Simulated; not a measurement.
# Quasi-harmonic thermodynamics of EuO (Fm-3m), part 2 of 3

Aim: the lattice, expansion, heat capacity and bulk modulus of EuO as it warms.

DFT PBE+U, scalar-relativistic, plane waves, PAW.

So far. Step 2 (Probe on a coarse mesh): The start is under 1.8 GPa at this level and looks like an insulator or semiconductor on this mesh. Step 4 (Relaxing to small residual forces and stress): The residual pressure is 0.0014 GPa, small enough for phonons. The relaxed cell has a = 5.176 Å (conventional setting).

## Step 6: The quasi-harmonic study

Thermal expansion follows from how the free energy of the vibrations (and of the electrons in a metal) changes with strain, so the program makes strained cells, their phonons and a fit in one run.

Contents of input.yaml:

```yaml
crystal:
  lattice:
    - [0.0, 2.5882215639, 2.5882215639]
    - [2.5882215639, 0.0, 2.5882215639]
    - [2.5882215639, 2.5882215639, 0.0]
  atoms:
    - { symbol: Eu, position: [0.0, 0.0, 0.0], spin: -7.44 }
    - { symbol: O, position: [0.5, 0.5, 0.5] }
kpoints:
  mp_grid: { grid: [12, 12, 12] }
hamiltonian:
  xc: pbe
  hubbard: { sites: [{ species: Eu, l: f, u_eff: 6.0 }] }
scf:
  occupations: { method: gaussian, width: 0.01 }
  convergence: { dr2_threshold: 1.0e-10 }
output:
  eigenvalues: true
  populations: true
magnetization:
  spin_polarized: true
phonons:
  method: dfpt
  qmesh: [2, 2, 2]
  temperatures: { t_max: 1200.0, t_step: 50 }
  thermal_expansion: {}
```

The run is started by

```bash
> dft run input.yaml --threads 4 --pin off --max-ram 8192MiB --backend cpu --events-out ev --progress --plain --runs-dir out
```

Numbers of over 12 decimals in the logs are rounded to 6 here.

Output:

```text
[...]
Crystal: 2 atoms, lattice volume = 34.676 Å³
Basis set: ecut = 487.2 eV, 869 PW (Γ), exchange–correlation on 54×54×54 points (8 copies of the dense FFT grid, shifted against one another)
Bands: 20, of which v1, the nominal top of the filled ones, is band 12 counted from 1 (11 counted from 0)
Symmetry: 48 space group operations
[...]
k-points: 72 of 1728
[...]
Starting moments: Σ|m| = 7.44 μB on 1 of 2 sites
[...]
SCF iter   1: F=—  HF=-9335.700802 eV  |F-HF|=—  |Δ(HF+E_count)|=         —  Δρ=3.34e-1 (↑2.60e-1 ↓3.34e-1)  dr2=7.28e0  dr2_m=2.69e1  M=-7.000 μB ∫|m|=7.216 μB  β_m=1.00  ethr=3.10e-3  ⟨swp⟩=6.0  Hψ=11820  notcnv=0
[...]
SCF iter  17: F=-9336.568466 eV  HF=-9336.568466 eV  |F-HF|=3.64e-12  |Δ(HF+E_count)|=    0.00e0  Δρ=1.66e-9 (↑9.64e-10 ↓1.66e-9)  dr2=7.94e-16  dr2_m=3.54e-16  M=-7.000 μB ∫|m|=7.193 μB  ethr=1.00e-12  ⟨swp⟩=2.8  Hψ=8109  notcnv=0
[...]
SCF 1 converged in 17 iterations: F = -9336.568466 eV  dr2 = 7.94e-16
[...]
relax step   1: F+E_penalty+E_count = -9336.56846642 eV  Δ(F+E_penalty+E_count) = +0.000e0 eV  max|allowed force component| = 1.620e-29 eV/Å  Δτ_max = 0.0000 Å  (17 SCF iters, accepted)
SCF converged after 17 iterations
Magnetization: -7.0000 μB (8.0000 up, 15.0000 down)
Absolute magnetization: 7.1932 μB (∫|ρ↑−ρ↓|, with the PAW one-centre terms)
[...]
Per-site moments (μB) at R_I (Å): [(-6.763522, 1.067641), (0.083904, 1.067641)]
Free energy (F): -9336.568466 eV
[...]
Internal energy: -9336.568466 eV  (E = F + TS)
E sigma→0 (E₀):  -9336.568466 eV
Fermi energy:    12.538795 eV
[...]
--- Stress (GPa, compression-positive) ---
        0.016618       0.000000       0.000000
       -0.000000       0.016618       0.000000
        0.000000       0.000000       0.016618
  P = ⅓ Tr σ = 0.0166 GPa (0.166 kbar)
--- Band table (eV; the first three rows and the last of 144) ---
  k-point 0 ↑: bands = [... 8 lower, 14.3312, 16.6186, 16.6186, 16.6186, 18.9416, 18.9416, 20.8167, 22.3079, ... 4 higher]
  k-point 1 ↑: bands = [... 8 lower, 14.6700, 16.5211, 16.7563, 16.7563, 19.1285, 19.1285, 21.0343, 22.2925, ... 4 higher]
  k-point 2 ↑: bands = [... 8 lower, 15.5198, 16.3863, 17.1543, 17.1543, 19.6407, 19.6407, 21.4657, 22.2485, ... 4 higher]
  k-point 71 ↓: bands = [... 8 lower, 11.3864, 11.3864, 11.4814, 11.4814, 11.5281, 11.5628, 11.6670, 15.7806, ... 4 higher]
Occupation matrices written to <dir>
── thermal expansion: 3 new cells, 3 in all ──
thermal expansion: relaxation of cell 2
thermal expansion: relaxation of cell 3
── thermal expansion: 2 new cells, 5 in all ──
thermal expansion: relaxation of cell 4
thermal expansion: lower-state search of cell 4
thermal expansion: electrons of cell 4
thermal expansion: phonons of cell 4
thermal expansion: relaxation of cell 5
thermal expansion: electrons of cell 1
thermal expansion: electrons of cell 2
thermal expansion: electrons of cell 3
thermal expansion: electrons of cell 5
thermal expansion: phonons of cell 5
── thermal expansion: 7 new cells, 12 in all ──
thermal expansion: relaxation of cell 6
thermal expansion: relaxation of cell 7
thermal expansion: relaxation of cell 8
thermal expansion: relaxation of cell 9
thermal expansion: relaxation of cell 10
thermal expansion: relaxation of cell 11
thermal expansion: relaxation of cell 12
thermal expansion: electrons of cell 6
thermal expansion: electrons of cell 7
thermal expansion: electrons of cell 8
thermal expansion: electrons of cell 9
thermal expansion: electrons of cell 10
thermal expansion: electrons of cell 11
thermal expansion: electrons of cell 12
thermal expansion: phonons of cell 6
thermal expansion: phonons of cell 7
thermal expansion: phonons of cell 8
thermal expansion: phonons of cell 9
── thermal expansion: 1 new cells, 13 in all ──
thermal expansion: relaxation of cell 13
thermal expansion: electrons of cell 13
thermal expansion: phonons of cell 13
WARN: thermal expansion: narrow_supercell: the supercell is narrow for a crystal that has a band gap and may be polar, so the expansion can be far off: type phonons.supercell or phonons.qmesh [3, 3, 3] or more in a new run
--- Relaxed structure (1 steps of the walk, 1 accepted, 0 SCFs on fresh bases) ---
  F+E_penalty+E_count = -9336.56846642 eV   max|allowed force component| = 1.620e-29 eV/Å
  atoms:
    - { symbol: Eu, position: [0.0, 0.0, 0.0] }
    - { symbol: O, position: [0.5, 0.5, 0.5] }
--- Thermal expansion: 13 cells in 4 rounds, 0 GPa ---
  no lower state was reached at cell 4
  without vibrations: a 3.66055, b 3.66055, c 3.66055 Å, V 34.6836 Å³, B 86.36 GPa
  at 0 K: a 3.66828, b 3.66828, c 3.66828 Å, V 34.9037 Å³, B 84.31 GPa
  zero-point expansion: a +0.211, b +0.211, c +0.211, V +0.635 %
      T/K        a/Å        b/Å        c/Å       V/Å³ | expansion of a, b, c, V (1e-6/K)   | that of V in the mean from 25 °C | C_P, C_V (J/mol K of the cell) | B_T, B_S (GPa)
     0.00    3.66828    3.66828    3.66828    34.9037 |    0.00    0.00    0.00    0.00 |   36.84 |     0.000     0.000 |    84.31    84.31
   150.00    3.67265    3.67265    3.67265    35.0287 |   14.45   14.45   14.45   43.34 |   50.25 |    38.652    38.168 |    81.35    82.38
   298.15    3.68181    3.68181    3.68181    35.2914 |   18.53   18.53   18.53   55.59 |       - |    47.784    46.281 |    76.78    79.27
   400.00    3.68909    3.68909    3.68909    35.5013 |   20.25   20.25   20.25   60.74 |   58.39 |    50.163    47.847 |    73.39    76.95
   550.00    3.70101    3.70101    3.70101    35.8465 |   22.84   22.84   22.84   68.52 |   62.45 |    52.602    48.822 |    67.81    73.06
   700.00    3.71463    3.71463    3.71463    36.2436 |   26.38   26.38   26.38   79.13 |   67.14 |    55.089    49.260 |    60.93    68.14
   850.00    3.73089    3.73089    3.73089    36.7216 |   32.56   32.56   32.56   97.68 |   73.43 |    58.763    49.505 |    51.62    61.28
  1000.00    3.75278    3.75278    3.75278    37.3719 |   48.83   48.83   48.83  146.49 |   83.99 |    67.525    49.668 |    36.97    50.26
  1150.00  the crystal comes to no rest above 1100 K within reach of its cells: the search for the crystal at rest had not settled after 100 steps
  1200.00  the crystal comes to no rest above 1100 K within reach of its cells: the search for the crystal at rest had not settled after 100 steps
  the static fit leaves 0.004 meV an atom of the energies and, of the stresses, 0.000 GPa of each cell's largest along a strain (root mean squares over the cells), whose Pulay part it has at -0.058 GPa
  vibrations' free energy: its fit leaves 0.0145 meV an atom at the most
  the electrons' free energy at temperature is in it; its fit leaves 0.0097 meV an atom at the most
  free energies summed between the sampled wave vectors
  estimated error of the fitted expansion in any direction: up to 82.297e-6/K, at 1100 K (an estimate, not a bound: it was exceeded on models of known expansion)
  by sums over the sampled wave vectors an expansion of the volume parts by up to 118.39e-6/K
  by a static energy of one degree less an expansion of the volume parts by up to 0.98e-6/K
  the FFT grids of the static calculations differ: 27 × 27 × 27, 30 × 30 × 30
  band gaps on the cells' k-points are 0.237 to 0.973 eV
  narrow_supercell: the supercell is narrow for a crystal that has a band gap and may be polar, so the expansion can be far off: type phonons.supercell or phonons.qmesh [3, 3, 3] or more in a new run
--- Löwdin populations: 2 sites ---
  site symbol       q [e]    m [muB]
     0     Eu     16.3971    -7.0971
     1      O      6.5699     0.1009
  spilling = 0.001432 (of n_electrons = 23.000000)
```

It took 14 min on 4 threads of Arm Neoverse V2, shared host; peak memory 2.1 GiB; 47 min of CPU time.

Numbers from this step:

| Item | Value |
| --- | --- |
| absolute magnetization | 7.193 μB |
| site moments | -6.764, 0.08390 μB |
| pressure | 0.01662 GPa |
| gap on the k-mesh | 0.3939 eV |
| gap by spin | 3.427, 0.3939 eV |
| volume expansion coefficient at 298 K | 55.59 1e-6/K |
| C_P at 298 K | 23.89 J/mol-atom/K |
| entropy at 298 K | 33.57 J/mol-atom/K |
| isothermal bulk modulus at 298 K | 76.78 GPa |
| Grüneisen parameter at 298 K | 1.960 |
| volume at 298 K | 17.65 Å³/atom |
| principal linear expansion coefficients at 298 K | 18.53, 18.53, 18.53 1e-6/K |

Strained cells of the study; zero-point energy where phonons were solved; the pressures are stresses at a fixed cutoff and can carry an offset from the finite basis. Expansion cells, by row:

| cell | \|a\| (Å) | \|b\| (Å) | \|c\| (Å) | V (Å³/atom) | E - E_lowest (meV/atom) | pressure, compression positive (GPa) | gap (eV) | zero-point energy (meV/atom) |
| --- | --- | --- | --- | --- | --- | --- | --- | --- |
| 1 | 3.66 | 3.66 | 3.66 | 17.34 | 0.003 | -0.041 | 0.3939 | - |
| 2 | 3.69 | 3.69 | 3.69 | 17.76 | 2.575 | -1.999 | 0.5176 | - |
| 3 | 3.631 | 3.631 | 3.631 | 16.93 | 2.761 | 2.136 | 0.2672 | - |
| 4 | 3.661 | 3.661 | 3.661 | 17.35 | 0 | -0.076 | 0.3961 | 34.12 |
| 5 | 3.679 | 3.679 | 3.679 | 17.61 | 1.059 | -1.324 | 0.4738 | 33.24 |
| 6 | 3.707 | 3.707 | 3.707 | 18.02 | 6.628 | -3.091 | 0.5913 | 31.88 |
| 7 | 3.731 | 3.731 | 3.731 | 18.36 | 14.63 | -4.413 | 0.6859 | 30.74 |
| 8 | 3.755 | 3.755 | 3.755 | 18.72 | 25.57 | -5.622 | 0.7785 | 29.59 |
| 9 | 3.779 | 3.779 | 3.779 | 19.07 | 39.31 | -6.724 | 0.869 | 28.43 |
| 10 | 3.624 | 3.624 | 3.624 | 16.83 | 4.219 | 2.679 | 0.237 | - |
| 11 | 3.643 | 3.643 | 3.643 | 17.09 | 1.025 | 1.257 | 0.3171 | - |
| 12 | 3.809 | 3.809 | 3.809 | 19.54 | 60.35 | -7.969 | 0.9727 | - |
| 13 | 3.807 | 3.807 | 3.807 | 19.51 | 58.92 | -7.896 | 0.9728 | 27.01 |

Quasi-harmonic; a, b, c are the run's own cell vectors. Expansion, by row:

```csv
T (K),a (Å),b (Å),c (Å),alpha (deg),beta (deg),gamma (deg),cell volume (Å³/cell),alpha_a (1e-6/K),alpha_b (1e-6/K),alpha_c (1e-6/K),alpha_V (1e-6/K),C_P (J/mol-atom/K),C_V (J/mol-atom/K),S (J/mol-atom/K),B_T (GPa),B_S (GPa),Grueneisen,extrapolation,fit error (1e-6/K)
0,3.668,3.668,3.668,60,60,60,34.9,0,0,0,0,0,0,0,84.31,84.31,-,0,0
50,3.669,3.669,3.669,60,60,60,34.91,5.66,5.66,5.66,16.99,7.44,7.427,3.825,83.92,84.06,2.018,0,0.15
100,3.67,3.67,3.67,60,60,60,34.96,11.28,11.28,11.28,33.84,15.06,14.96,11.54,82.77,83.32,1.971,0,0.06
150,3.673,3.673,3.673,60,60,60,35.03,14.45,14.45,14.45,43.34,19.33,19.08,18.54,81.35,82.38,1.949,0,0.25
200,3.675,3.675,3.675,60,60,60,35.11,16.31,16.31,16.31,48.92,21.65,21.25,24.45,79.85,81.37,1.944,0,0.39
250,3.679,3.679,3.679,60,60,60,35.2,17.57,17.57,17.57,52.72,23.02,22.45,29.44,78.3,80.31,1.949,0,0.48
298.1,3.682,3.682,3.682,60,60,60,35.29,18.53,18.53,18.53,55.59,23.89,23.14,33.57,76.78,79.27,1.96,0,0.49
300,3.682,3.682,3.682,60,60,60,35.3,18.56,18.56,18.56,55.69,23.92,23.16,33.72,76.72,79.23,1.96,0,0.49
350,3.685,3.685,3.685,60,60,60,35.4,19.43,19.43,19.43,58.28,24.57,23.62,37.46,75.08,78.11,1.975,0,0.43
400,3.689,3.689,3.689,60,60,60,35.5,20.25,20.25,20.25,60.74,25.08,23.92,40.77,73.39,76.95,1.992,0,0.32
450,3.693,3.693,3.693,60,60,60,35.61,21.06,21.06,21.06,63.19,25.52,24.14,43.76,71.63,75.73,2.011,0,0.17
500,3.697,3.697,3.697,60,60,60,35.73,21.92,21.92,21.92,65.76,25.92,24.29,46.47,69.78,74.44,2.032,0,0.17
550,3.701,3.701,3.701,60,60,60,35.85,22.84,22.84,22.84,68.52,26.3,24.41,48.95,67.81,73.06,2.054,0,0.45
600,3.705,3.705,3.705,60,60,60,35.97,23.86,23.86,23.86,71.58,26.69,24.5,51.26,65.7,71.57,2.079,0,0.74
650,3.71,3.71,3.71,60,60,60,36.1,25.02,25.02,25.02,75.07,27.1,24.57,53.41,63.42,69.94,2.106,0,1.05
700,3.715,3.715,3.715,60,60,60,36.24,26.38,26.38,26.38,79.13,27.54,24.63,55.43,60.93,68.14,2.136,0,1.34
750,3.72,3.72,3.72,60,60,60,36.39,28,28,28,83.99,28.05,24.68,57.35,58.18,66.13,2.17,0,1.56
800,3.725,3.725,3.725,60,60,60,36.55,30,30,30,90,28.65,24.72,59.18,55.11,63.87,2.208,0,1.63
850,3.731,3.731,3.731,60,60,60,36.72,32.56,32.56,32.56,97.68,29.38,24.75,60.94,51.62,61.28,2.253,0,1.4
900,3.737,3.737,3.737,60,60,60,36.91,36,36,36,108,30.34,24.78,62.64,47.6,58.26,2.305,0,0.71
950,3.744,3.744,3.744,60,60,60,37.12,40.94,40.94,40.94,122.8,31.67,24.81,64.32,42.83,54.68,2.37,0,1.48
1000,3.753,3.753,3.753,60,60,60,37.37,48.83,48.83,48.83,146.5,33.76,24.83,65.99,36.97,50.26,2.454,0,6.34
1050,3.763,3.763,3.763,60,60,60,37.68,64.28,64.28,64.28,192.8,37.81,24.86,67.72,29.23,44.47,2.574,0,20.07
1100,3.779,3.779,3.779,60,60,60,38.16,119.3,119.3,119.3,358,52.2,24.88,69.72,16.87,35.39,2.789,0,82.3
```

Expansion coefficient against temperature; values in 1e-6/K:

```csv
temperature (K),volume,principal 1
0,0,0
50,17.0,5.66
100,33.8,11.3
150,43.3,14.4
200,48.9,16.3
250,52.7,17.6
298,55.6,18.5
300,55.7,18.6
350,58.3,19.4
400,60.7,20.2
450,63.2,21.1
500,65.8,21.9
550,68.5,22.8
600,71.6,23.9
650,75.1,25.0
700,79.1,26.4
750,84.0,28
800,90,30
850,97.7,32.6
900,108,36
950,123,40.9
1000,146,48.8
1050,193,64.3
1100,358,119
```

At 298 K the volume expansion is 55.6 × 10⁻⁶/K and B_T is 76.8 GPa. The log warns that this q-mesh is too narrow, so the figure can be far off. The program raised the cutoff to 487.2 eV by itself: with no cutoff typed, the study takes about 1.16 times the default for its relaxations and scales it with the volume for the phonons.

(Continued in part 3 of 3.)

[Logs are printed without paths, hosts, clocks, repeated set-up lines and the standing remarks that a program may print on its own settings, such as how far it seeks lower states.]

[Hosts, paths, dates, database ids (printed as entryN), source tags and the programs' standing remarks are cut or masked in the printed files.]

[A step with changed settings may run another functional than the one named; its input shows which.]
